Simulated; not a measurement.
**Cost against accuracy in the optics of Ba2PF (model structure)**

Settings are changed, step by step, from a base run on Ba2PF (model structure). The cell was made here by substitution or stacking, whether or not such a phase is known. It was built so: All Cl replaced by F and N replaced by P in the R-3m structure of Ba2NCl.

Main program and level: unnamed code; DFT, PBE, plane-wave PAW, default files, scalar-relativistic, independent-particle optical response without local fields.

## Step 1: The starting structure

Symmetry: R-3m, No. 166, trigonal system. Conventional cell: a = 4.077 Å, b = 4.077 Å, c = 22.636 Å, α = 90.00°, β = 90.00°, γ = 120.00°. Ba has 3 P at 2.77 Å and 3 F at 3.30 Å nearest. Nearest to P lie 6 Ba at 2.77 Å. Nearest to F lie 6 Ba at 3.30 Å. All Cl replaced by F and N replaced by P in the R-3m structure of Ba2NCl. Farther neighbours and most contacts between anions are not listed.

## Step 2: Relaxation

The structure was built or cut out here, so it is relaxed before any spectrum is computed.

This step: DFT, PBE, plane-wave PAW, default files, scalar-relativistic, relaxation.

File input.yaml:

```yaml
crystal:
  lattice:
    - [2.03837759, 1.17685785, 7.54520794]
    - [-2.03837759, 1.17685785, 7.54520794]
    - [0.0, -2.3537157, 7.54520794]
  atoms:
    - { symbol: Ba, position: [0.76854418, 0.76854418, 0.76854418] }
    - { symbol: Ba, position: [0.23145582, 0.23145582, 0.23145582] }
    - { symbol: P, position: [0.5, 0.5, 0.5] }
    - { symbol: F, position: [0.0, 0.0, 0.0] }
kpoints:
  mp_grid: { grid: [7, 7, 7] }
scf:
  occupations: { method: fermi_dirac, width: 0.05 }
hamiltonian:
  xc: pbe
  pseudopotentials: { kind: paw }
output:
  forces: true
  stress: true
relax:
  f_tol: 0.02
  max_steps: 50
  cell: {}
```

On the command line:

```sh
$ dft run input.yaml --threads 2 --pin off --max-ram 5120MiB --backend cpu --events-out ev --progress --plain --runs-dir out
```

Numbers of over 12 decimals in the logs are rounded to 6 here.

Log:

```text
[...]
cell:  # Å, volume = 119.8387 Å³
    - [2.255601, 1.302272, 6.799576]
    - [-2.255601, 1.302272, 6.799576]
    - [4.325130220560592e-18, -2.604544, 6.799576]
  atoms:
    - { symbol: Ba, position: [0.748134, 0.748134, 0.748134] }
    - { symbol: Ba, position: [0.251866, 0.251866, 0.251866] }
    - { symbol: P, position: [0.5, 0.5, 0.5] }
    - { symbol: F, position: [-4.442543854664153e-19, -4.442543854664156e-19, -4.442543854664155e-19] }
[key lines of the parts left out:]
SCF converged after 6 iterations
Free energy (F): -13468.427921 eV
Fermi energy:    7.512923 eV
P = ⅓ Tr σ = 0.0032 GPa (0.032 kbar)
```

It took 12 s on 2 threads of AMD EPYC 9R45, shared host; peak memory 0.51 GiB.

The steps of the relaxation:

```csv
step,energy less that of the first step (eV),largest force component (eV/Å),pressure (GPa),volume (Å³)
1,0.0000,5.1596,17.64,108.60
2,-1.8774,2.0818,6.73,114.87
3,-2.4607,0.7080,2.13,118.70
4,-2.5860,0.3187,0.35,120.10
5,-2.6021,0.0379,-0.17,119.63
6,-2.6043,0.0012,-0.09,118.80
7,-2.6046,0.0019,-0.01,118.44
8*,-2.6454,0.0033,0.49,118.44
9,-2.6497,0.0208,0.12,119.53
10,-2.6496,0.0008,0.00,119.84
11*,-2.6508,0.0009,0.00,119.84
```

Relaxation steps marked * repeat the geometry before them on a plane-wave basis chosen anew for their cell, so energy and pressure can jump there.

Forces are held to the 12 operations that the run works with; a distortion that breaks them can't arise in this run.

```csv
"conventional cell, symmetrised",before,after,change
a (Å),4.077,4.511,+10.7 %
b (Å),4.077,4.511,+10.7 %
c (Å),22.636,20.399,-9.9 %
volume (Å³/atom),27.15,29.96,+10.3 %
```

The atoms that moved most (Å, as changes of fractional coordinates times the final cell):

```csv
atom,dx,dy,dz,length
Ba1,0.000,0.000,-0.416,0.416
Ba2,0.000,0.000,0.416,0.416
```

Final coordinates:

```cif
data_structure
_symmetry_space_group_name_H-M 'P 1'
_symmetry_Int_Tables_number 1
_cell_length_a 7.2813
_cell_length_b 7.2813
_cell_length_c 7.2813
_cell_angle_alpha 36.092
_cell_angle_beta 36.092
_cell_angle_gamma 36.092
_cell_volume 119.84
loop_
_atom_site_label
_atom_site_type_symbol
_atom_site_fract_x
_atom_site_fract_y
_atom_site_fract_z
_atom_site_occupancy
Ba1 Ba 0.74813 0.74813 0.74813 1
Ba2 Ba 0.25187 0.25187 0.25187 1
P3 P 0.50000 0.50000 0.50000 1
F4 F 0.00000 0.00000 0.00000 1
```

The relaxation ends with a largest force component of 9.1e-4 eV/Å and a pressure of 0.00 GPa.

## Step 3: Spectrum

With the density converged, the vertical transitions are summed over the zone.

This step: DFT, PBE, plane-wave PAW, default files, scalar-relativistic, independent-particle optical response without local fields.

File input.yaml:

```yaml
crystal:
  lattice:
    - [2.2556008724, 1.3022717709, 6.7995755881]
    - [-2.2556008724, 1.3022717709, 6.7995755881]
    - [0.0, -2.6045435417, 6.7995755881]
  atoms:
    - { symbol: Ba, position: [0.7481342326, 0.7481342326, 0.7481342326] }
    - { symbol: Ba, position: [0.2518657674, 0.2518657674, 0.2518657674] }
    - { symbol: P, position: [0.5, 0.5, 0.5] }
    - { symbol: F, position: [0.0, 0.0, 0.0] }
kpoints:
  mp_grid: { grid: [6, 6, 6] }
scf:
  occupations: { method: fixed }
hamiltonian:
  xc: pbe
  pseudopotentials: { kind: paw }
output:
  optics:
    e_range: [0, 25]
    de: 0.05
    sigma: 0.1
    nscf_kmesh: { grid: [8, 8, 8] }
    bands: auto
```

Log:

```text
[...]
Crystal: 4 atoms, lattice volume = 119.839 Å³
Basis set: ecut = 420 eV, 2345 PW (Γ), FFT grids on a1−a3, a2−a3, a3
Bands: 20, of which v1, the nominal top of the filled ones, is band 16 counted from 1 (15 counted from 0)
[...]
k-points: 32 of 216
[...]
SCF 1 converged in 11 iterations: F = -13468.427680 eV  dr2 = 1.91e-12
[...]
SCF converged after 11 iterations
Free energy (F): -13468.427680 eV
[...]
Fermi energy:    6.861037 eV
[...]
(head of the table of spectra)
# eps_inf(xx yy zz) = 7.003815 7.003815 7.175177
# eps_inf_bands = all
# eps_inf_summed_bands(xx yy zz) = 6.982464 6.982464 7.153776
# eps_inf_completed(xx yy zz) = 7.003815 7.003815 7.175177
# k_sum = mesh_cells
# eps2_relative_error = 0.0016
# eps_inf_relative_error = 0.0037
# f_sum_n_eff(xx yy zz) = 26.844544 26.844544 26.870463 of n_electrons = 32.000000
# f_sum_n_eff_momentum_only(xx yy zz) = 24.782928 24.782928 24.733151
# n_bands = 80
# n_bands_set_by = photon_energy
# valid_up_to_ev = 26.317020
# evaluated_top_ev = 57.250000
# all_electron_strengths = true
# band_completion = completed
# lanczos_steps = 10
# wanted_up_to_ev = 24.944636
# change_inside_cells = 0.0004 (estimated)
```

Elapsed: 44 s, on 2 threads; peak memory 2 GiB; 86 s of CPU time.

Numbers from this step:

```
electronic dielectric constant ε∞, mean over x, y and z (by symmetry where fewer were run)                                                          : 7.061
absorption onset, first axis (α over 10⁴ cm⁻¹, or the direct gap if that lies higher)                                                               : 1.183 eV
main peak of Im epsilon, first axis                                                                                                                 : 5.119 eV
photocurrent from vertical transitions in a film 500 nm thick on a perfect mirror (two passes), AM1.5G, no front reflection, all carriers collected : 40.55 mA/cm²
least direct gap on the mesh                                                                                                                        : 1.183 eV
bands summed                                                                                                                                        : 80
spectra valid up to                                                                                                                                 : 26.32 eV
program's estimate of the k-sum error in Im epsilon                                                                                                 : 0.16 %
electrons in the f-sum                                                                                                                              : 26.84
```

The Im ε has structure finer than the step of the table below, so its rows give means over 1 eV, whole bins alone (the curve runs from 0 to 25 eV). Peaks (eV: height): E ∥ x or y 2.5: 5.34, 3.6: 5.70, 5.1: 6.09, 16.6: 2.75; E ∥ z 3.2: 12.1, 4.8: 6.48, 6.5: 5.66, 15.7: 3.09.

Table of Im ε by photon energy; means over each step:

```csv
photon energy (eV),E ∥ x or y,E ∥ z
1,0.838,0.170
2,3.87,3.12
3,4.52,9.52
4,5.15,5.28
5,5.63,4.70
6,5.34,3.97
7,3.35,3.04
8,1.76,1.50
9,1.21,1.08
10,0.973,1.05
11,0.808,0.829
12,0.948,0.949
13,0.616,0.599
14,1.38,1.44
15,1.66,2.25
16,2.01,2.48
17,2.24,1.88
18,2.13,1.79
19,1.78,1.65
20,1.16,0.961
21,0.843,0.904
22,0.363,0.476
23,0.281,0.312
24,0.319,0.375
```

## Step 4: Volume, -10 %

Deforming the cell changes overlaps and with them gaps and oscillator strengths.

Changes to input.yaml since step 3:

```diff
@@ -2,5 +2,5 @@
   lattice:
-    - [2.2556008724, 1.3022717709, 6.7995755881]
-    - [-2.2556008724, 1.3022717709, 6.7995755881]
-    - [0.0, -2.6045435417, 6.7995755881]
+    - [2.1777586982, 1.2573295706, 6.5649180501]
+    - [-2.1777586982, 1.2573295706, 6.5649180501]
+    - [0.0, -2.5146591413, 6.5649180501]
   atoms:
```

Log:

```text
[...]
Crystal: 4 atoms, lattice volume = 107.855 Å³
Basis set: ecut = 420 eV, 2139 PW (Γ), FFT grids on a1−a3, a2−a3, a3
Bands: 20, of which v1, the nominal top of the filled ones, is band 16 counted from 1 (15 counted from 0)
[...]
k-points: 32 of 216
[...]
SCF 1 converged in 11 iterations: F = -13468.250794 eV  dr2 = 2.18e-12
[...]
SCF converged after 11 iterations
Free energy (F): -13468.250794 eV
[...]
Fermi energy:    7.878790 eV
[...]
(head of the table of spectra)
# eps_inf(xx yy zz) = 7.358718 7.358718 7.360108
# eps_inf_bands = all
# eps_inf_summed_bands(xx yy zz) = 7.338106 7.338106 7.339476
# eps_inf_completed(xx yy zz) = 7.358718 7.358718 7.360108
# k_sum = mesh_cells
# eps2_relative_error = 0.0019
# eps_inf_relative_error = 0.0037
# f_sum_n_eff(xx yy zz) = 27.135846 27.135846 27.169252 of n_electrons = 32.000000
# f_sum_n_eff_momentum_only(xx yy zz) = 25.048630 25.048630 25.007112
# n_bands = 80
# n_bands_set_by = photon_energy
# valid_up_to_ev = 28.102679
# evaluated_top_ev = 59.050000
# all_electron_strengths = true
# band_completion = completed
# lanczos_steps = 9
# wanted_up_to_ev = 26.293955
# change_inside_cells = 0.0004 (estimated)
```

Run time: 37 s. Hardware: 2 threads; peak memory 1.9 GiB; 73 s of CPU time.

This step gave:

* electronic dielectric constant ε∞, mean over x, y and z (by symmetry where fewer were run): 7.359
* absorption onset, first axis (α over 10⁴ cm⁻¹, or the direct gap if that lies higher): 1.060 eV
* main peak of Im epsilon, first axis: 5.097 eV
* photocurrent from vertical transitions in a film 500 nm thick on a perfect mirror (two passes), AM1.5G, no front reflection, all carriers collected: 44.98 mA/cm²
* least direct gap on the mesh: 1.060 eV
* spectra valid up to: 28.10 eV
* program's estimate of the k-sum error in Im epsilon: 0.19 %
* electrons in the f-sum: 27.14

The atoms keep their fractional positions in the strained cell; they aren't relaxed.

The Im ε, E ∥ x or y has structure finer than the step of the table below, so its rows give means over 1 eV, whole bins alone (the curve runs from 0 to 25 eV). Peaks (eV: height): base run 2.5: 5.34, 3.6: 5.70, 5.1: 6.09, 16.6: 2.75; volume, -10 % 2.8: 5.09, 3.6: 5.93, 5.1: 6.56, 14.6: 2.23, 16.8: 2.73.

The runs together, line E ∥ x or y. Im ε, E ∥ x or y against photon energy; means over each step:

```csv
photon energy (eV),base run,"volume, -10 %"
1,0.838,1.31
2,3.87,3.14
3,4.52,4.21
4,5.15,5.32
5,5.63,5.88
6,5.34,5.25
7,3.35,4.76
8,1.76,2.48
9,1.21,1.52
10,0.973,1.46
11,0.808,1.02
12,0.948,0.948
13,0.616,1.13
14,1.38,1.79
15,1.66,1.79
16,2.01,2.16
17,2.24,2.30
18,2.13,1.80
19,1.78,1.79
20,1.16,1.21
21,0.843,1.05
22,0.363,0.680
23,0.281,0.296
24,0.319,0.287
```

ε∞ goes from 7.06 to 7.36, the least direct gap goes from 1.18 to 1.06 eV, the onset goes from 1.18 to 1.06 eV and the main peak goes from 5.12 to 5.10 eV, at about the same cost.

## Step 5: Sum at the mesh points, 8×8×8

Without k·p interpolation the sum runs over the mesh points alone, as most programs do it; it is cheaper and noisier.

Changes to input.yaml since step 4:

```diff
@@ -2,5 +2,5 @@
   lattice:
-    - [2.1777586982, 1.2573295706, 6.5649180501]
-    - [-2.1777586982, 1.2573295706, 6.5649180501]
-    - [0.0, -2.5146591413, 6.5649180501]
+    - [2.2556008724, 1.3022717709, 6.7995755881]
+    - [-2.2556008724, 1.3022717709, 6.7995755881]
+    - [0.0, -2.6045435417, 6.7995755881]
   atoms:
@@ -23,2 +23,3 @@
     nscf_kmesh: { grid: [8, 8, 8] }
+    kdotp_interpolation: "off"
     bands: auto
```

Log:

```text
[...]
Crystal: 4 atoms, lattice volume = 119.839 Å³
Basis set: ecut = 420 eV, 2345 PW (Γ), FFT grids on a1−a3, a2−a3, a3
Bands: 20, of which v1, the nominal top of the filled ones, is band 16 counted from 1 (15 counted from 0)
[...]
k-points: 32 of 216
[...]
SCF 1 converged in 11 iterations: F = -13468.427680 eV  dr2 = 1.91e-12
[...]
SCF converged after 11 iterations
Free energy (F): -13468.427680 eV
[...]
Fermi energy:    6.861037 eV
[...]
(head of the table of spectra)
# eps_inf(xx yy zz) = 7.035837 7.035837 7.173186
# eps_inf_bands = all
# eps_inf_summed_bands(xx yy zz) = 7.014487 7.014487 7.151786
# eps_inf_completed(xx yy zz) = 7.035837 7.035837 7.173186
# k_sum = mesh_points (output.optics.kdotp_interpolation: off)
# eps_inf_relative_error = 0.0076
# f_sum_n_eff(xx yy zz) = 26.843745 26.843745 26.870131 of n_electrons = 32.000000
# f_sum_n_eff_momentum_only(xx yy zz) = 24.787197 24.787197 24.735068
# n_bands = 80
# n_bands_set_by = photon_energy
# valid_up_to_ev = 26.317020
# evaluated_top_ev = 57.150000
# all_electron_strengths = true
# band_completion = completed
# lanczos_steps = 10
# wanted_up_to_ev = 24.944636
```

Run time: 13 s. Hardware: 2 threads; peak memory 0.81 GiB; 25 s of CPU time.

Read-outs, printed or worked out from the files:

```
electronic dielectric constant ε∞, mean over x, y and z (by symmetry where fewer were run) : 7.082
least direct gap on the mesh                                                               : 1.183 eV
spectra valid up to                                                                        : 26.32 eV
electrons in the f-sum                                                                     : 26.84
```

The sum runs over mesh points 0.20 Å⁻¹ apart with no interpolation, so peaks are partly noise of the mesh and static values carry its error.

The Im ε, E ∥ x or y has structure finer than the step of the table below, so its rows give means over 0.5 eV, whole bins alone (the curve runs from 0 to 25 eV). Peaks (eV: height): base run 2.45: 5.34, 3.65: 5.70, 5.10: 6.09, 16.60: 2.75; sum at the mesh points, 8×8×8 1.80: 4.72, 2.45: 5.57, 3.30: 5.99, 3.65: 5.87, 5.05: 6.09, 5.60: 5.68, 6.10: 5.88.

The runs together, line E ∥ x or y. The Im ε, E ∥ x or y by photon energy; means over each step:

```csv
photon energy (eV),base run,"sum at the mesh points, 8×8×8"
0.5,0,0
1.0,0.279,0.442
1.5,3.03,2.75
2.0,3.66,3.82
2.5,4.71,4.87
3.0,4.05,3.99
3.5,5.49,5.50
4.0,4.97,4.83
4.5,5.37,5.47
5.0,5.80,5.83
5.5,5.30,5.31
6.0,5.40,5.35
6.5,4.99,4.98
7.0,3.30,3.44
7.5,2.13,1.97
8.0,1.79,1.83
8.5,1.25,1.28
9.0,1.33,1.32
9.5,0.921,0.885
10.0,0.978,1.02
10.5,1.03,1.02
11.0,0.695,0.692
11.5,0.925,0.933
12.0,1.02,0.994
12.5,0.710,0.721
13.0,0.590,0.604
13.5,0.786,0.752
14.0,1.35,1.36
14.5,1.83,1.84
15.0,1.44,1.43
15.5,2.00,1.99
16.0,1.84,1.81
16.5,2.51,2.58
17.0,2.26,2.22
17.5,1.80,1.83
18.0,2.17,2.12
18.5,2.26,2.25
19.0,1.68,1.75
19.5,1.49,1.45
20.0,1.08,1.07
20.5,1.04,1.07
21.0,0.848,0.828
21.5,0.567,0.569
22.0,0.340,0.340
22.5,0.280,0.282
23.0,0.265,0.256
23.5,0.336,0.346
24.0,0.321,0.307
24.5,0.265,0.287
```

ε∞ goes from 7.06 to 7.08 and the least direct gap stays at 1.18 eV, in 30 % of the base run's time.

## Step 6: Functional revpbe

The geometry of step 3 again, with the functional changed.

This step: DFT, revPBE, plane-wave PAW, default files, scalar-relativistic, independent-particle optical response without local fields.

Changes to input.yaml since step 5:

```diff
@@ -15,3 +15,3 @@
 hamiltonian:
-  xc: pbe
+  xc: revpbe
   pseudopotentials: { kind: paw }
@@ -23,3 +23,2 @@
     nscf_kmesh: { grid: [8, 8, 8] }
-    kdotp_interpolation: "off"
     bands: auto
```

Total energies of two functionals don't compare.

Log:

```text
[...]
Crystal: 4 atoms, lattice volume = 119.839 Å³
Basis set: ecut = 420 eV, 2345 PW (Γ), FFT grids on a1−a3, a2−a3, a3
Bands: 20, of which v1, the nominal top of the filled ones, is band 16 counted from 1 (15 counted from 0)
[...]
k-points: 32 of 216
[...]
SCF 1 converged in 11 iterations: F = -13485.987621 eV  dr2 = 2.88e-12
[...]
SCF converged after 11 iterations
Free energy (F): -13485.987621 eV
[...]
Fermi energy:    6.962696 eV
[...]
(head of the table of spectra)
# eps_inf(xx yy zz) = 6.705286 6.705286 6.824551
# eps_inf_bands = all
# eps_inf_summed_bands(xx yy zz) = 6.683894 6.683894 6.803124
# eps_inf_completed(xx yy zz) = 6.705286 6.705286 6.824551
# k_sum = mesh_cells
# eps2_relative_error = 0.0018
# eps_inf_relative_error = 0.0037
# f_sum_n_eff(xx yy zz) = 26.848989 26.848989 26.876305 of n_electrons = 32.000000
# f_sum_n_eff_momentum_only(xx yy zz) = 24.768677 24.768677 24.719258
# n_bands = 80
# n_bands_set_by = photon_energy
# valid_up_to_ev = 26.405339
# evaluated_top_ev = 57.400000
# all_electron_strengths = true
# band_completion = completed
# lanczos_steps = 10
# wanted_up_to_ev = 24.944636
# change_inside_cells = 0.0004 (estimated)
```

Wall time 43 s (2 threads); peak memory 2 GiB.

This step gave:

```
electronic dielectric constant ε∞, mean over x, y and z (by symmetry where fewer were run)                                                          : 6.745
absorption onset, first axis (α over 10⁴ cm⁻¹, or the direct gap if that lies higher)                                                               : 1.266 eV
main peak of Im epsilon, first axis                                                                                                                 : 5.192 eV
photocurrent from vertical transitions in a film 500 nm thick on a perfect mirror (two passes), AM1.5G, no front reflection, all carriers collected : 36.68 mA/cm²
least direct gap on the mesh                                                                                                                        : 1.266 eV
spectra valid up to                                                                                                                                 : 26.41 eV
program's estimate of the k-sum error in Im epsilon                                                                                                 : 0.18 %
electrons in the f-sum                                                                                                                              : 26.85
```

The Im ε, E ∥ x or y has structure finer than the step of the table below, so its rows give means over 1 eV, whole bins alone (the curve runs from 0 to 25 eV). Peaks (eV: height): base run 2.5: 5.34, 3.6: 5.70, 5.1: 6.09, 16.6: 2.75; functional revpbe 2.6: 5.03, 3.8: 5.53, 5.2: 6.16, 16.7: 2.77.

The runs together, line E ∥ x or y. Table of Im ε, E ∥ x or y by photon energy; means over each step:

```csv
photon energy (eV),base run,functional revpbe
1,0.838,0.533
2,3.87,3.41
3,4.52,4.46
4,5.15,5.11
5,5.63,5.72
6,5.34,5.32
7,3.35,3.33
8,1.76,1.80
9,1.21,1.23
10,0.973,0.953
11,0.808,0.812
12,0.948,0.960
13,0.616,0.590
14,1.38,1.18
15,1.66,1.62
16,2.01,1.99
17,2.24,2.38
18,2.13,2.12
19,1.78,1.83
20,1.16,1.19
21,0.843,0.866
22,0.363,0.385
23,0.281,0.281
24,0.319,0.334
```

ε∞ goes from 7.06 to 6.75, the least direct gap goes from 1.18 to 1.27 eV, the onset goes from 1.18 to 1.27 eV and the main peak goes from 5.12 to 5.19 eV, at about the same cost.

(Part 1 of 2 ends here.)

[Logs are printed without paths, hosts, clocks, repeated set-up lines and the standing remarks that a program may print on its own settings, such as how far it seeks lower states.]

[Hosts, paths, dates, database ids (printed as entryN), source tags and the programs' standing remarks are cut or masked in the printed files.]
